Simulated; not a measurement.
# Ga_C in C (Fd-3m), charge +1

One charge state (+1) of a substitutional impurity in C (Fd-3m), run in a cell of 128 host atoms with 1 C taken out and 1 Ga put in.

Method: plane-wave PAW DFT, PBEsol; relaxation and single points of a defect supercell at fixed charge in a uniform background.

## Step 1: Set-up

The cell holds 128 atoms: 127 C and 1 Ga. Cell: a = 10.052 Å, b = 10.052 Å, c = 10.052 Å, α = 60.0°, β = 60.0°, γ = 60.0°. It derives from C (space group Fd-3m). Nearest the centre at fractional (0.500, 0.500, 0.500): Ga85 at 0.00 Å, C86 at 1.54 Å, C54 at 1.54 Å, C78 at 1.54 Å, C84 at 1.54 Å, C53 at 2.51 Å, C55 at 2.51 Å, C83 at 2.51 Å. The cell carries charge +1.

The host's dielectric constants go in as inputs: 5.87 for the electrons alone, 5.87 with the ions, from a response run on this crystal (DFPT, PBEsol) at that run's own cell.

The cell's shortest repeat is 10.1 Å.

## Step 2: Geometry, PBEsol

Random displacements of about 0.05 Å break the site symmetry at the start, so that the relaxation can reach a distorted minimum if there is one. Forces are taken at one point at (¼, ¼, ¼). The cell holds 1 electron fewer than the neutral one, with a uniform background that keeps it neutral on the whole.

Contents of qp1.relax/input.yaml:

```yaml
crystal:
  lattice:
    - [0.0, 7.10752372, 7.10752372]
    - [7.10752372, 0.0, 7.10752372]
    - [7.10752372, 7.10752372, 0.0]
  atoms:
    - { symbol: C, position: [0.0, 0.0, 0.0] }
    - { symbol: C, position: [0.0625, 0.0625, 0.0625] }
[... 19 atom lines left out ...]
    - { symbol: C, position: [0.0625, 0.5625, 0.5625] }
[... 1 atom line left out ...]
    - { symbol: C, position: [0.0625, 0.5625, 0.8125] }
[... 21 atom lines left out ...]
    - { symbol: C, position: [0.3125, 0.3125, 0.5625] }
    - { symbol: C, position: [0.25, 0.25, 0.75] }
    - { symbol: C, position: [0.3125, 0.3125, 0.8125] }
[... 3 atom lines left out ...]
    - { symbol: C, position: [0.3125, 0.5625, 0.3125] }
    - { symbol: C, position: [0.25, 0.5, 0.5] }
    - { symbol: C, position: [0.3125, 0.5625, 0.5625] }
    - { symbol: C, position: [0.25, 0.5, 0.75] }
    - { symbol: C, position: [0.3125, 0.5625, 0.8125] }
[... 2 atom lines left out ...]
    - { symbol: C, position: [0.25, 0.75, 0.25] }
    - { symbol: C, position: [0.3125, 0.8125, 0.3125] }
    - { symbol: C, position: [0.25, 0.75, 0.5] }
    - { symbol: C, position: [0.3125, 0.8125, 0.5625] }
    - { symbol: C, position: [0.25, 0.75, 0.75] }
[... 6 atom lines left out ...]
    - { symbol: C, position: [0.5625, 0.0625, 0.5625] }
[... 1 atom line left out ...]
    - { symbol: C, position: [0.5625, 0.0625, 0.8125] }
[... 3 atom lines left out ...]
    - { symbol: C, position: [0.5625, 0.3125, 0.3125] }
    - { symbol: C, position: [0.5, 0.25, 0.5] }
    - { symbol: C, position: [0.5625, 0.3125, 0.5625] }
    - { symbol: C, position: [0.5, 0.25, 0.75] }
    - { symbol: C, position: [0.5625, 0.3125, 0.8125] }
[... 1 atom line left out ...]
    - { symbol: C, position: [0.5625, 0.5625, 0.0625] }
    - { symbol: C, position: [0.5, 0.5, 0.25] }
    - { symbol: C, position: [0.5625, 0.5625, 0.3125] }
    - { symbol: Ga, position: [0.5, 0.5, 0.5] }
    - { symbol: C, position: [0.5625, 0.5625, 0.5625] }
    - { symbol: C, position: [0.5, 0.5, 0.75] }
    - { symbol: C, position: [0.5625, 0.5625, 0.8125] }
[... 1 atom line left out ...]
    - { symbol: C, position: [0.5625, 0.8125, 0.0625] }
    - { symbol: C, position: [0.5, 0.75, 0.25] }
    - { symbol: C, position: [0.5625, 0.8125, 0.3125] }
    - { symbol: C, position: [0.5, 0.75, 0.5] }
    - { symbol: C, position: [0.5625, 0.8125, 0.5625] }
[... 7 atom lines left out ...]
    - { symbol: C, position: [0.8125, 0.0625, 0.5625] }
[... 4 atom lines left out ...]
    - { symbol: C, position: [0.75, 0.25, 0.25] }
    - { symbol: C, position: [0.8125, 0.3125, 0.3125] }
    - { symbol: C, position: [0.75, 0.25, 0.5] }
    - { symbol: C, position: [0.8125, 0.3125, 0.5625] }
    - { symbol: C, position: [0.75, 0.25, 0.75] }
[... 2 atom lines left out ...]
    - { symbol: C, position: [0.8125, 0.5625, 0.0625] }
    - { symbol: C, position: [0.75, 0.5, 0.25] }
    - { symbol: C, position: [0.8125, 0.5625, 0.3125] }
    - { symbol: C, position: [0.75, 0.5, 0.5] }
[... 5 atom lines left out ...]
    - { symbol: C, position: [0.75, 0.75, 0.25] }
[... 4 atom lines left out ...]
    - { symbol: C, position: [0.8125, 0.8125, 0.8125] }
  host:
    repeats: [4, 4, 4]
    atoms:
      - { symbol: C, position: [0.0, 0.0, 0.0] }
      - { symbol: C, position: [0.25, 0.25, 0.25] }
total_charge: 1
basis:
  ecutwfc: 420
  xc_grid: 2
hamiltonian:
  xc: pbesol
  pseudopotentials: { kind: paw, paw: { folder: soft_1 }, xc_functional: pbe }
kpoints:
  mp_grid: { grid: [1, 1, 1], shift: [0.25, 0.25, 0.25] }
scf:
  occupations: { method: fixed }
  max_iter: 80
output:
  forces: true
  charged_corrections:
    epsilon: 5.87
    static_epsilon: 5.87
    defect_position: [0.5, 0.5, 0.5]
relax:
  f_tol: 0.02
  max_steps: 80
  random_displacement: { amplitude: 0.05, seed: 3444 }
checkpoint:
  write: "../qp1.relax.run"
  compress: false
  write_wavefunctions: true
  write_every: 100000
```

Launch:

```sh
> dft run input.yaml --threads 4 --pin off --max-ram 7536MiB --backend cpu --events-out ev --progress --plain --runs-dir out
```

Numbers of over 12 decimals in the logs are rounded to 6 here.

The program printed:

```text
[... repeated set-up lines and file paths are left out, and long positions are rounded to six places ...]
Engine: dft, aarch64-unknown-linux-gnu
Pseudopotentials: kind: paw
Pseudopotential: C, paw, valence charge 4, recommended cutoff 420 eV (normal), soft_1/C.paw
Pseudopotential: Ga, paw, valence charge 13, recommended cutoff 420 eV (normal), soft_1/Ga.paw
Functional definition: PBEsol
  exchange = pbesol_x
  correlation = pbesol_c
Crystal: 128 atoms, lattice volume = 718.100 Å³
Basis set: ecut = 420 eV, 14163 PW (Γ), exchange–correlation on 144×144×144 points (8 copies of the dense FFT grid, shifted against one another)
Bands: 388, of which v1, the nominal top of the filled ones, is band 260 counted from 1 (259 counted from 0)
Symmetry: 1 space group operations
k-points: 1
Non-local potential: C, projectors of the file, l = 0: 2, l = 1: 2, l = 2: 1
Non-local potential: Ga, projectors of the file, l = 0: 2, l = 1: 2, l = 2: 3, l = 3: 1
PAW form: soft (Blöchl's): semilocal exchange-correlation on the pseudo side does not see the compensation charge
PAW frozen core: C, regenerated for the run's functional, and the local potential with it (the file was generated under x = pbe(κ = 0.804, μ = 0.219515), c = pbe(β = 0.066725))
PAW frozen core: Ga, regenerated for the run's functional, and the local potential with it (the file was generated under x = pbe(κ = 0.804, μ = 0.219515), c = pbe(β = 0.066725))
PAW one-centre angular grid: C, 110 points (default); XC on 64 Gauss nodes
PAW one-centre angular grid: Ga, 590 points (default); XC on 64 Gauss nodes
Initial density: superposition of atomic densities (chi_scale 0.1, normalization cell, long waves kept (reshape's long-wave potential 0.34 eV rms))
Initial wavefunctions: pseudopotential atomic-orbital guess
Functional: x = pbesol(κ = 0.804, μ = 0.123457), c = pbesol(β = 0.046)
SCF iter   1: F=—  HF=-35101.620028 eV  |F-HF|=—  |Δ(HF+E_count)|=         —  Δρ=1.45e-1  dr2=1.31e2  ethr=3.10e-3  ⟨swp⟩=4.0  Hψ=1311  notcnv=0  defer=122
preconditioner: auto → Resta (q_TF=auto, 2.585 Å⁻¹)  ε∞=4.3  [insulator: Δε(μ)=0.175 eV  Ē_g=17.405 eV  n_scr=180 (ndim 8)  ℏωp=31.6 eV  f_vac=0.000  ε∞_Penn≈4.3]
SCF iter   2: F=—  HF=-35067.780493 eV  |F-HF|=—  |Δ(HF+E_count)|=    3.38e1  Δρ=7.67e-2  dr2=3.18e1  ethr=3.10e-3  ⟨swp⟩=3.0  Hψ=668  notcnv=0  defer=125
SCF iter   3: F=—  HF=-35056.899766 eV  |F-HF|=—  |Δ(HF+E_count)|=    1.09e1  Δρ=2.02e-2  dr2=3.43e0  ethr=3.10e-3  ⟨swp⟩=2.0  Hψ=538  notcnv=0  defer=126
SCF iter   4: F=—  HF=-35055.841880 eV  |F-HF|=—  |Δ(HF+E_count)|=    1.06e0  Δρ=1.01e-2  dr2=8.33e-1  ethr=6.60e-4  ⟨swp⟩=3.0  Hψ=645  notcnv=0  defer=121
SCF iter   5: F=—  HF=-35055.875680 eV  |F-HF|=—  |Δ(HF+E_count)|=   3.38e-2  Δρ=8.43e-3  dr2=7.25e-1  ethr=1.60e-4  ⟨swp⟩=3.0  Hψ=515  notcnv=0  defer=126
SCF iter   6: F=—  HF=-35055.792436 eV  |F-HF|=—  |Δ(HF+E_count)|=   8.32e-2  Δρ=6.21e-3  dr2=3.77e-1  ethr=1.39e-4  ⟨swp⟩=2.0  Hψ=274  notcnv=0  defer=126
SCF iter   7: F=—  HF=-35055.808391 eV  |F-HF|=—  |Δ(HF+E_count)|=   1.60e-2  Δρ=6.66e-3  dr2=4.27e-1  ethr=7.26e-5  ⟨swp⟩=3.0  Hψ=403  notcnv=0  defer=126
SCF iter   8: F=—  HF=-35055.792684 eV  |F-HF|=—  |Δ(HF+E_count)|=   1.57e-2  Δρ=6.16e-3  dr2=3.52e-1  ethr=7.26e-5  ⟨swp⟩=1.0  Hψ=269  notcnv=0  defer=119
SCF iter   9: F=—  HF=-35055.767436 eV  |F-HF|=—  |Δ(HF+E_count)|=   2.52e-2  Δρ=5.29e-3  dr2=2.64e-1  ethr=6.77e-5  ⟨swp⟩=2.0  Hψ=270  notcnv=0  defer=119
SCF iter  10: F=—  HF=-35055.779156 eV  |F-HF|=—  |Δ(HF+E_count)|=   1.17e-2  Δρ=5.59e-3  dr2=3.02e-1  ethr=5.08e-5  ⟨swp⟩=2.0  Hψ=270  notcnv=0  defer=119
[...]
SCF iter  71: F=—  HF=-35055.754207 eV  |F-HF|=—  |Δ(HF+E_count)|=   6.72e-7  Δρ=1.49e-4  dr2=2.03e-4  ethr=5.42e-8  ⟨swp⟩=1.0  Hψ=269  notcnv=0  defer=119
SCF iter  72: F=—  HF=-35055.754206 eV  |F-HF|=—  |Δ(HF+E_count)|=   1.19e-6  Δρ=3.95e-4  dr2=1.52e-3  ethr=3.90e-8  ⟨swp⟩=1.0  Hψ=269  notcnv=0  defer=119  recentre
SCF iter  73: F=—  HF=-35055.754206 eV  |F-HF|=—  |Δ(HF+E_count)|=   8.07e-8  Δρ=4.29e-4  dr2=1.78e-3  ethr=3.90e-8  ⟨swp⟩=1.0  Hψ=269  notcnv=0  defer=119
SCF iter  74: F=—  HF=-35055.754390 eV  |F-HF|=—  |Δ(HF+E_count)|=   1.84e-4  Δρ=1.35e-3  dr2=1.48e-2  ethr=3.90e-8  ⟨swp⟩=1.0  Hψ=269  notcnv=0  defer=119  recentre
SCF iter  75: F=—  HF=-35055.754219 eV  |F-HF|=—  |Δ(HF+E_count)|=   1.70e-4  Δρ=2.85e-4  dr2=7.55e-4  ethr=3.90e-8  ⟨swp⟩=3.0  Hψ=447  notcnv=0  defer=119
SCF iter  76: F=—  HF=-35055.754225 eV  |F-HF|=—  |Δ(HF+E_count)|=   5.67e-6  Δρ=1.87e-4  dr2=2.76e-4  ethr=3.90e-8  ⟨swp⟩=1.0  Hψ=269  notcnv=0  defer=119
SCF iter  77: F=—  HF=-35055.754226 eV  |F-HF|=—  |Δ(HF+E_count)|=   9.05e-7  Δρ=3.39e-4  dr2=1.02e-3  ethr=3.90e-8  ⟨swp⟩=1.0  Hψ=269  notcnv=0  defer=119  recentre
SCF iter  78: F=—  HF=-35055.754233 eV  |F-HF|=—  |Δ(HF+E_count)|=   6.72e-6  Δρ=2.91e-4  dr2=7.20e-4  ethr=3.90e-8  ⟨swp⟩=1.0  Hψ=661  notcnv=0
SCF iter  79: F=—  HF=-35055.754234 eV  |F-HF|=—  |Δ(HF+E_count)|=   1.50e-6  Δρ=2.85e-4  dr2=6.83e-4  ethr=3.90e-8  ⟨swp⟩=1.0  Hψ=661  notcnv=0
SCF iter  80: F=—  HF=-35055.754224 eV  |F-HF|=—  |Δ(HF+E_count)|=   1.04e-5  Δρ=2.45e-4  dr2=4.91e-4  ethr=3.90e-8  ⟨swp⟩=1.0  Hψ=661  notcnv=0
Error: did not converge after 80 iterations: dr2 = 4.91e-4 (threshold 1.00e-5), under the density mixer `msr1`, which `scf.mixing.algorithm: auto` chose by the deck's other keys (type `scf.mixing.algorithm: msr1` to keep it); [...]
```

It took 80 s on 4 threads of Arm Neoverse V1, shared host; peak memory 1.6 GiB.

In the SCF lines HF is the Harris–Foulkes energy and dr2 the Hartree energy of the density residual, in eV; the loop may stop once dr2 is under the threshold and the program's other checks hold. Hψ counts applications of the Hamiltonian.

Residual by cycle:

cycle, log10 residual and a bar from the least value:
```
        1        2.1 ##############################
        8       -0.5 ################
       15       -1.3 ###########
       23       -0.7 ##############
       30       -0.6 ###############
       37       -1.2 ###########
       44       -0.8 ##############
       51       -2.8 ###
       58       -2.4 #####
       66       -2.0 #######
       73       -2.7 ###
       80       -3.3
```

The run stopped without converging, so none of its numbers is a property of the system.

After 80 cycles the residual stands at 4.9e-4, against 0.041 at cycle 41 and a least value of 2.0e-4. The cap of 80 cycles in the input ended the loop.

The program's message: “Error: did not converge after 80 iterations: dr2 = 4.91e-4 (threshold 1.00e-5), under the density mixer `msr1`, which `scf.mixing.algorithm: auto` chose by the deck's other keys (type `scf.mixing.algo …”

## Step 3: Relaxing the atoms

Random displacements of about 0.05 Å break the site symmetry at the start, so that the relaxation can reach a distorted minimum if there is one. Forces are taken at one point at (¼, ¼, ¼). The cell holds 1 electron fewer than the neutral one, with a uniform background that keeps it neutral on the whole.

Run again with a Fermi–Dirac width of 0.01 eV in place of fixed occupations.

qp1.relax_smeared/input.yaml, as its differences from qp1.relax/input.yaml of step 2:

```diff
@@ -84,3 +84,3 @@
 scf:
-  occupations: { method: fixed }
+  occupations: { method: fermi_dirac, width: 0.01 }
   max_iter: 80
@@ -97,3 +97,3 @@
 checkpoint:
-  write: "../qp1.relax.run"
+  write: "../qp1.relax_smeared.run"
   compress: false
```

The program printed:

```text
[...]
Crystal: 128 atoms, lattice volume = 718.100 Å³
Basis set: ecut = 420 eV, 14163 PW (Γ), exchange–correlation on 144×144×144 points (8 copies of the dense FFT grid, shifted against one another)
Bands: 388, of which v1, the nominal top of the filled ones, is band 260 counted from 1 (259 counted from 0)
Symmetry: 1 space group operations
k-points: 1
[...]
SCF iter   1: F=—  HF=-35101.619397 eV  |F-HF|=—  |Δ(HF+E_count)|=         —  Δρ=1.45e-1  dr2=1.31e2  ethr=3.10e-3  ⟨swp⟩=5.0  Hψ=1433  notcnv=0  defer=110
[...]
SCF iter  10: F=-35055.781566 eV  HF=-35055.781573 eV  |F-HF|=7.21e-6  |Δ(HF+E_count)|=   3.21e-8  Δρ=2.72e-5  dr2=8.39e-6  ethr=1.92e-9  ⟨swp⟩=4.0  Hψ=927  notcnv=0
SCF 1 converged in 10 iterations: F = -35055.781566 eV  dr2 = 8.39e-6
[...]
relax step   1: F+E_penalty+E_count = -35055.78156610 eV  Δ(F+E_penalty+E_count) = +0.000e0 eV  max|allowed force component| = 1.245e1 eV/Å  Δτ_max = 0.0000 Å  (10 SCF iters, dr2 threshold 1.00e-5 eV, accepted)
[... the SCF cycles and remarks between the steps are left out from here to the last step ...]
relax step   2: F+E_penalty+E_count = -35068.08675816 eV  Δ(F+E_penalty+E_count) = -1.231e1 eV  max|allowed force component| = 5.116e0 eV/Å  Δτ_max = 0.1538 Å  (9 SCF iters, dr2 threshold 1.00e-4 eV, accepted)
relax step   3: F+E_penalty+E_count = -35070.81469291 eV  Δ(F+E_penalty+E_count) = -2.728e0 eV  max|allowed force component| = 3.729e0 eV/Å  Δτ_max = 0.2000 Å  (11 SCF iters, dr2 threshold 1.00e-4 eV, accepted)
relax step   4: F+E_penalty+E_count = -35071.29504969 eV  Δ(F+E_penalty+E_count) = -4.804e-1 eV  max|allowed force component| = 5.533e-1 eV/Å  Δτ_max = 0.1724 Å  (9 SCF iters, dr2 threshold 1.00e-4 eV, accepted)
relax step   5: F+E_penalty+E_count = -35070.31280464 eV  Δ(F+E_penalty+E_count) = +9.822e-1 eV  max|allowed force component| = 3.299e0 eV/Å  Δτ_max = 0.1148 Å  (6 SCF iters, dr2 threshold 1.91e-5 eV, rejected (line search))
relax step   6: F+E_penalty+E_count = -35071.32647580 eV  Δ(F+E_penalty+E_count) = -3.143e-2 eV  max|allowed force component| = 2.679e-1 eV/Å  Δτ_max = 0.0177 Å  (11 SCF iters, accepted)
relax step   7: F+E_penalty+E_count = -35070.55081293 eV  Δ(F+E_penalty+E_count) = +7.757e-1 eV  max|allowed force component| = 2.039e0 eV/Å  Δτ_max = 0.1000 Å  (7 SCF iters, dr2 threshold 4.49e-6 eV, rejected (line search))
relax step   8: F+E_penalty+E_count = -35071.34296702 eV  Δ(F+E_penalty+E_count) = -1.649e-2 eV  max|allowed force component| = 2.595e-1 eV/Å  Δτ_max = 0.0084 Å  (10 SCF iters, accepted)
relax step   9: F+E_penalty+E_count = -35071.13581717 eV  Δ(F+E_penalty+E_count) = +2.071e-1 eV  max|allowed force component| = 1.603e0 eV/Å  Δτ_max = 0.0489 Å  (6 SCF iters, dr2 threshold 1.58e-5 eV, rejected (line search))
relax step  10: F+E_penalty+E_count = -35071.35497348 eV  Δ(F+E_penalty+E_count) = -1.201e-2 eV  max|allowed force component| = 1.003e-1 eV/Å  Δτ_max = 0.0073 Å  (11 SCF iters, accepted)
relax step  11: F+E_penalty+E_count = -35071.35543310 eV  Δ(F+E_penalty+E_count) = -4.596e-4 eV  max|allowed force component| = 6.916e-2 eV/Å  Δτ_max = 0.0047 Å  (6 SCF iters, dr2 threshold 1.50e-6 eV, accepted)
relax step  12: F+E_penalty+E_count = -35071.35586256 eV  Δ(F+E_penalty+E_count) = -4.295e-4 eV  max|allowed force component| = 1.319e-2 eV/Å  Δτ_max = 0.0018 Å  (6 SCF iters, dr2 threshold 7.15e-7 eV, accepted)
iter 1 solved again at ethr=1.14e-12 eV; its pass at ethr=3.10e-3 eV (dr2=5.92e-9 eV) is discarded
[...]
SCF iter   6: F=-35071.355863 eV  HF=-35071.355863 eV  |F-HF|=0.00e0  |Δ(HF+E_count)|=    0.00e0  Δρ=5.99e-9  dr2=5.28e-13  ethr=1.00e-12  ⟨swp⟩=1.0  Hψ=662  notcnv=0
SCF 13 converged in 6 iterations: F = -35071.355863 eV  dr2 = 5.28e-13
relax step  13: F+E_penalty+E_count = -35071.35586257 eV  Δ(F+E_penalty+E_count) = -3.987e-9 eV  max|allowed force component| = 1.323e-2 eV/Å  Δτ_max = 0.0000 Å  (6 SCF iters, accepted)
NSCF: frozen V_eff on 1 k-points
the band table was solved once a step of the walk had ended and its energy, with any forces and stress, was formed, with the checks that follow a solve (1663 applications of the Hamiltonian). They found nothing against the state; [...]
SCF converged after 6 iterations
Free energy (F): -35071.355863 eV
[...]
Internal energy: -35071.355700 eV  (E = F + TS)
E sigma→0 (E₀):  -35071.355781 eV
Entropy (-TS):   -0.000162 eV (-0.001 meV/atom)
Fermi energy:    14.016895 eV
[...]
--- Forces (eV/Å), atoms counted from 1 ---
  atom   1  C     -0.00205373     0.00312644    -0.00199181
  atom   2  C     -0.00175204     0.00244789    -0.00038530
  [... 50 atoms left out ...]
  atom  53  C      0.00025657     0.00086591    -0.00127711
  atom  54  C      0.00064149     0.00131255     0.00520673
  atom  55  C     -0.00154983     0.00334416     0.00147627
  [... 5 atoms left out ...]
  atom  61  C      0.00125375     0.00095492    -0.00307356
  [... 16 atoms left out ...]
  atom  78  C      0.00692133    -0.00446492     0.00837604
  atom  79  C      0.00058543    -0.00148695     0.00043939
  [... 4 atoms left out ...]
  atom  84  C     -0.00919843    -0.00903278     0.01008801
  atom  85  Ga     0.00782500    -0.00217351    -0.01322981
  atom  86  C      0.00419341     0.00192395     0.00246904
  atom  87  C     -0.00172200    -0.00256649     0.00320996
  [... 41 atoms left out ...]
  max |Σ_I F_I| component: 3.16e-7 eV/Å
--- Charged-cell corrections in eV (Makov–Payne, q = +1.000 e, ε = 5.870) ---
  F (periodic)     = -35071.355863  (uncorrected; the corrections below are reported, never added to it)
  E_corr1          = +0.395605  (monopole, q²α_M/2εL)
  F Makov-Payne    = -35070.960258  (F + E_corr1; no measured alignment; for a localised charge, not one spread in a band: unchecked)
  no potential alignment in this run, which stands beside a crystal: run the host's input off dft write-host-input, and read the two finished runs by dft place-levels (neither reads a slab, a wire or a sheet, whose cell leaves a vacuum)
--- Band table (eV) ---
[...]
--- Relaxed structure (13 steps of the walk, 10 accepted, 0 SCFs on fresh bases) ---
  F+E_penalty+E_count = -35071.35586257 eV   max|allowed force component| = 1.323e-2 eV/Å
  atoms:
    - { symbol: C, position: [5.2203368859707286e-5, -9.385797018499036e-6, -2.6304842208200886e-5] }
    - { symbol: C, position: [0.062679, 0.062134, 0.062604] }
    [... 50 atoms left out ...]
    - { symbol: C, position: [0.244175, 0.500920, 0.501429] }
    - { symbol: C, position: [0.282240, 0.568398, 0.575357] }
    - { symbol: C, position: [0.242294, 0.501945, 0.754506] }
    [... 5 atoms left out ...]
    - { symbol: C, position: [0.246753, 0.752871, 0.500746] }
    [... 16 atoms left out ...]
    - { symbol: C, position: [0.572175, 0.279565, 0.572225] }
    - { symbol: C, position: [0.499253, 0.249360, 0.751256] }
    [... 4 atoms left out ...]
    - { symbol: C, position: [0.575342, 0.568446, 0.282244] }
    - { symbol: Ga, position: [0.498972, 0.504988, 0.498753] }
    - { symbol: C, position: [0.572795, 0.571907, 0.572760] }
    - { symbol: C, position: [0.501129, 0.502334, 0.753579] }
    [... 41 atoms left out ...]
```

Elapsed: 4.4 min, on 4 threads; peak memory 1.9 GiB; 16 min of CPU time.

Step by step:

| step | energy less that of the first step (eV) | largest force component (eV/Å) |
| --- | --- | --- |
| 1 | 0.0000 | 12.4489 |
| 2 | -12.3052 | 5.1161 |
| 3 | -15.0331 | 3.7292 |
| 4 | -15.5135 | 0.5533 |
| 5 | -14.5312 | 3.2986 |
| 6 | -15.5449 | 0.2679 |
| 7 | -14.7692 | 2.0391 |
| 8 | -15.5614 | 0.2595 |
| 9 | -15.3543 | 1.6034 |
| 10 | -15.5734 | 0.1003 |
| 11 | -15.5739 | 0.0692 |
| 12 | -15.5743 | 0.0132 |
| 13 | -15.5743 | 0.0132 |

Relaxation steps 5, 7, 9 were tried and not accepted.

The atoms that moved most (Å, from the sites as typed, ahead of the random displacement):

| atom | dx | dy | dz | length |
| --- | --- | --- | --- | --- |
| C78 | -0.165 | 0.137 | -0.166 | 0.271 |
| C54 | 0.133 | -0.125 | -0.174 | 0.252 |
| C84 | -0.173 | -0.125 | 0.133 | 0.251 |
| C86 | 0.140 | 0.145 | 0.140 | 0.245 |
| C115 | -0.041 | -0.024 | 0.046 | 0.067 |
| C55 | 0.046 | -0.024 | -0.041 | 0.066 |
| C93 | 0.042 | 0.023 | 0.042 | 0.064 |
| C87 | 0.042 | 0.032 | 0.024 | 0.058 |

The largest force component ends at 0.0132 eV/Å, within the tolerance of 0.02 eV/Å. The energy fell by 15.57 eV, counted from the randomly displaced start.

Neighbours of Ga85 at the end:

| atom | distance (Å) |
| --- | --- |
| C86 | 1.763 |
| C84 | 1.779 |
| C54 | 1.780 |
| C78 | 1.850 |
| C61 | 2.514 |
| C91 | 2.514 |
| C93 | 2.534 |
| C109 | 2.552 |
| C79 | 2.554 |
| C117 | 2.558 |
| C87 | 2.559 |
| C83 | 2.568 |
| C53 | 2.568 |
| C115 | 2.575 |
| C55 | 2.576 |
| C77 | 2.587 |

(Part 1 of 2 ends here.)

[Logs are printed without paths, hosts, clocks, repeated set-up lines and the standing remarks that a program may print on its own settings, such as how far it seeks lower states.]

[Hosts, paths, dates, database ids (printed as entryN), source tags and the programs' standing remarks are cut or masked in the printed files.]

[A defect's name tells the site on which it was built; relaxed atoms can leave that site.]

[For some hosts the program warned that the k-mesh of the response run may be too coarse for force constants and the static dielectric constant; such warnings are not shown here.]
